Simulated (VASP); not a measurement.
# Cubic boron nitride: equilibrium volume, bulk modulus and a withheld compression energy from four r2SCAN energies

Cubic boron nitride, the zinc-blende form, is an abrasive and a cutting material, and its stiffness governs how it behaves under load. A first-principles calculation gives energies at a few chosen volumes, whereas a designer or a high-pressure experimenter needs a continuous curve. What equilibrium volume and bulk modulus follow from four energies if the curve is taken as a parabola in $V^{-2/3}$? And how well does that curve predict the energy at a smaller, withheld volume, compared with a parabola in $V$?

## The energy as a function of strain

We measure compression by the Eulerian strain

$$f=\tfrac12\left[(V_0/V)^{2/3}-1\right],\qquad \frac{df}{dV}=-\frac{1+2f}{3V},$$

and expand the static energy about its minimum, keeping a cubic term for the moment:

$$E-E_{\min}=\tfrac92B_0V_0\,f^2(1+cf).$$

With $V=V_0(1+2f)^{-3/2}$, the pressure is

$$P=-\frac{dE}{dV}=3B_0f\left(1+\tfrac32cf\right)(1+2f)^{5/2}.$$

To first order in $f$, the bulk modulus is

$$B=-V\frac{dP}{dV}=\frac{1+2f}{3}\frac{dP}{df}\simeq B_0\left[1+(12+3c)f\right].$$

Since $P\simeq3B_0f$, the pressure derivative at the minimum is $B'=4+c$. The second-order Birch-Murnaghan law drops the cubic term. This is the main approximation, and it fixes $B'=4$.

A parabola in volume, $E-E_{\min}=B_0(V-V_0)^2/2V_0$, gives $P=-B_0(V-V_0)/V_0$ and $B=B_0V/V_0$, hence $B'=-1$. Such a solid would soften under compression.

## A straight line through the energies

We choose one computed row as pivot, with volume $V_p$ and energy $E_p$, and define

$$x=100\left[(V_p/V)^{2/3}-1\right].$$

Then $f=(x-x_0)/[200(1+x_0/100)]$, where $x_0$ belongs to $V_0$. The second-order energy is therefore a parabola in $x$ that passes through the pivot:

$$E=E_p+x(a+bx),\qquad Y\equiv\frac{E-E_p}{x}=a+bx.$$

Setting to zero the derivatives of $\sum(Y-a-bx)^2$ with respect to $a$ and $b$ gives

$$b=\frac{S_{xy}}{S_{xx}},\qquad a=\bar Y-b\bar x,$$

where $S_{xx}=\sum(x-\bar x)^2$ and $S_{xy}=\sum(x-\bar x)(Y-\bar Y)$.

The minimum satisfies $a+2bx_0=0$, so

$$x_0=-\frac{a}{2b},\qquad V_0=V_p\left(1+\frac{x_0}{100}\right)^{-3/2}.$$

There $dE/dx=0$, and only one term of the second derivative survives:

$$\frac{d^2E}{dV^2}=2b\left(\frac{dx}{dV}\right)^2,\qquad \frac{dx}{dV}=-\frac{200}{3V_0}\left(1+\frac{x_0}{100}\right).$$

Multiplication by $V_0$ gives

$$B_0=\frac{2b}{V_0}\left[\frac{200}{3}\left(1+\frac{x_0}{100}\right)\right]^2.$$

## Working the four energies

| quantity | symbol | value | unit | origin |
| --- | --- | --- | --- | --- |
| volume an atom of the pivot row | $V_p$ | 5.9052 | Å³ | computed [1] |
| energy an atom there, from the lowest row | $E_p$ | 0 | meV | computed [1] |
| withheld volume an atom | $V^*$ | 5.5509 | Å³ | from the cell |

[1] Computed: VASP 6.6.1, plane waves and PAW, r2SCAN.

Constants: 160.22 GPa per eV/Å³.

The cell was scaled at fixed shape and fractional positions. In zinc blende symmetry fixes both, so no relaxation is lost. The three rows beside the pivot give the following sums.

Fitted rows beside the pivot; u = x less its mean, w = Y less its mean; the sums of the last two columns are S_xx and S_xy (computed: VASP 6.6.1, plane waves and PAW, r2SCAN):

| V (Å³ an atom) | E (meV) | x | Y (meV) | u | w | u² | u·w |
| --- | --- | --- | --- | --- | --- | --- | --- |
| 5.7280 | 5.07 | 2.052 | 2.471 | 3.2887 | 5.1317 | 10.816 | 16.877 |
| 6.0824 | 6.97 | −1.952 | −3.571 | −0.7153 | −0.9103 | 0.512 | 0.651 |
| 6.2595 | 26.22 | −3.810 | −6.882 | −2.5733 | −4.2213 | 6.622 | 10.863 |
| sum |  | −3.710 | −7.982 |  |  | 17.950 | 28.391 |
| mean |  | −1.2367 | −2.6607 |  |  |  |  |

The slope and intercept are

$$b=\frac{28.391}{17.950}=1.582\ \text{meV},$$

$$a=-2.6607-1.582\times(-1.2367)=-0.7042\ \text{meV}.$$

The minimum and its volume per atom follow:

$$x_0=\frac{0.7042}{2\times1.582}=0.223,$$

$$V_0=5.9052\times(1.00223)^{-3/2}=5.8855\ \text{Å}^3.$$

The conventional cubic cell holds eight atoms, so

$$a_0=(8\times5.8855)^{1/3}=3.611\ \text{Å}.$$

For the bulk modulus, $b$ is converted to eV and the energy density to GPa:

$$B_0=\frac{2\times1.582\times10^{-3}}{5.8855}\left(\frac{200}{3}\times1.00223\right)^2\times160.22=385\ \text{GPa}.$$

## Predicting the withheld energy

At the withheld volume,

$$x^*=100\left[\left(\frac{5.9052}{5.5509}\right)^{2/3}-1\right]=4.211,$$

$$E^*=4.211\times(-0.7042+1.582\times4.211)=25.1\ \text{meV}.$$

The parabola in $V$ is given the same minimum and bulk modulus; it is not fitted separately. Its lowest energy is $E_p-bx_0^2$, and its curvature is $B_0/V_0$:

$$\frac{B_0}{2V_0}=\frac{385}{160.22}\times\frac{10^3}{2\times5.8855}=204.1\ \text{meV/Å}^6,$$

$$E_V^*=-1.582\times0.223^2+204.1\times(5.5509-5.8855)^2=22.8\ \text{meV}.$$

## The scatter and what it means

Residuals of the line, Y less (intercept + slope × x) (arithmetic):

| x | Y | line | residual |
| --- | --- | --- | --- |
| 2.052 | 2.471 | 2.5421 | −0.0711 |
| −1.952 | −3.571 | −3.7923 | 0.2213 |
| −3.810 | −6.882 | −6.7316 | −0.1504 |

With three rows and two fitted parameters, one degree of freedom remains. The root of the summed squared residuals over one is $s=0.28$ meV.

If the errors in $Y$ are treated as independent, a prediction carries the variance of the mean, that of the slope times the squared distance from the mean, and that of the new row:

$$\sigma_{\rm pred}=0.28\sqrt{1+\frac13+\frac{(4.211+1.2367)^2}{17.950}}=0.48\ \text{meV}.$$

This is an error in $Y$. The energy contains $x^*Y$, so its yardstick is about 2 meV. It is not a probability: the calculations are deterministic, and an error in the pivot energy enters all three values of $Y$ together.

The omitted cubic term adds about $bc(x-x_0)^3/200$ to the energy, or roughly $0.5c$ meV at the withheld volume. For stiff tetrahedral crystals $c$ is typically a few tenths in size, which means 0.1 to 0.2 meV there. At the most expanded row the effect on $Y$ is only a few hundredths of a meV, well below the largest residual. A third-order fit to all five energies, which includes the cubic term, still leaves a misfit of roughly 0.15 meV an atom, so the scatter is mainly numerical noise. A plausible source is the plane-wave basis, whose size changes in steps when the cell is scaled at a fixed cutoff.

## Against the full calculation and experiment

| quantity | by hand | reference | unit | hand value less reference |
| --- | --- | --- | --- | --- |
| energy at the withheld volume, parabola in V^(−2/3) | 25.1 | 24.8 (a) | meV | +0.30 (+1.2 %) |
| the same, parabola in V | 22.8 | 24.8 (a) | meV | −2.0 (−8.1 %) |
| bulk modulus, against a third-order fit to all five energies | 385 | 389 (b) | GPa | −4.0 (−1.0 %) |
| lattice constant, against measurement (a at ambient conditions) | 3.611 | 3.615 (c) | Å | −0.0040 (−0.1 %) |
| bulk modulus, against measurement (isothermal B0 from Vinet fit to measured P-V data, H2005 ruby scale) | 385 | 395 (d) | GPa | −10 (−2.5 %) |

(a) Full calculation of the withheld volume, by VASP 6.6.1, plane waves and PAW, r2SCAN.

(b) Full calculation, as in [1].

(c) Measured: "Equation of state of cubic boron nitride at high pressures and temperatures" (2007, arXiv:cond-mat/0702656); 295 K; single-crystal x-ray diffraction; micron-sized single crystals selected from powder; stated uncertainty 0.0055 %.

(d) Measured: "Equation of state of cubic boron nitride at high pressures and temperatures" (2007, arXiv:cond-mat/0702656); 295 K; x-ray diffraction in diamond anvil cell; single crystals in helium or neon medium; equation-of-state fit parameter; depends on the ruby pressure scale, and the quoted uncertainty is the fit error only; stated uncertainty 0.51 %.

The parabola in $V^{-2/3}$ meets the withheld r2SCAN energy to 0.30 meV, closer than its 2 meV yardstick entitles us to expect. The parabola in $V$ falls 2.0 meV short. The sign and size are those expected of its $B'=-1$: with $c=-5$, the estimate above gives a lowering of about 2.5 meV. Yet this miss is also about one yardstick, so the row favours the Birch-Murnaghan form without settling the matter alone, and it cannot distinguish $B'=4$ from a value a few tenths away.

The measurements are x-ray diffraction on single crystals at 295 K (2007, arXiv:cond-mat/0702656). The computed lattice constant is 0.0040 Å smaller. Zero-point motion, absent from the static calculation, expands a crystal of such light atoms by roughly 0.01 Å. That has the right sign but is larger than the miss, so the close agreement rests partly on a static r2SCAN lattice that is slightly too large.

The bulk modulus agrees with the third-order fit to all five energies, which shares four of its energies with the present fit. The measured value comes from a Vinet fit and depends on the ruby pressure scale; the estimate lies 10 GPa below it. Vibrations soften the real crystal by roughly a few per cent, so a like-for-like shortfall would be nearer 5 per cent. This is comparable with the uncertainty of the slope, found next.

## The limiting input

The small energy differences limit the accuracy. Independent errors $s$ in $Y$ give the slope an error $s/\sqrt{S_{xx}}$, about 0.07 meV or 4 per cent. Because $B_0\propto b$ at nearly fixed $V_0$, the bulk modulus inherits the same 4 per cent, roughly 15 GPa.

An energy error $\delta E$ enters $Y$ as $\delta E/x$, and the slope divides it by the range of $x$ once more. Doubling the range of strain thus cuts the effect of noise on $B_0$ by about four, while the slope error from the omitted cubic term, which adds a part proportional to $x^2$ to $Y$, doubles. For cubic BN that trade is favourable at these small strains; at strong compression the cubic term must be restored. The recipe does not carry over to the layered hexagonal form, where the weakly bound layers close up far more readily than the sheets shrink and a cell scaled at fixed shape gives the wrong compression curve.

Measured cost of this study's runs, whether or not they are used above (VASP, BN, 2 atoms, k-mesh 6×6×6, cutoff 470 eV), all on 8 MPI ranks of AMD EPYC 9R45 (Zen 5), shared host:

| run | level | runs | wall time |
| --- | --- | --- | --- |
| SCF | PBE | 8 | 1 to 1.2 s each |
| energy of stored orbitals | Hartree-Fock on PBE | 5 | 5.6 to 5.8 s each |
| SCF | r2SCAN | 5 | 2.6 to 2.8 s each |
| SCF | HSE06 | 5 | 10 to 11 s each |

Each time is that of one step. Some steps read the files of earlier runs, which need not all be listed here.

[Starting structures of one or more of these runs were taken from the Crystallography Open Database.]
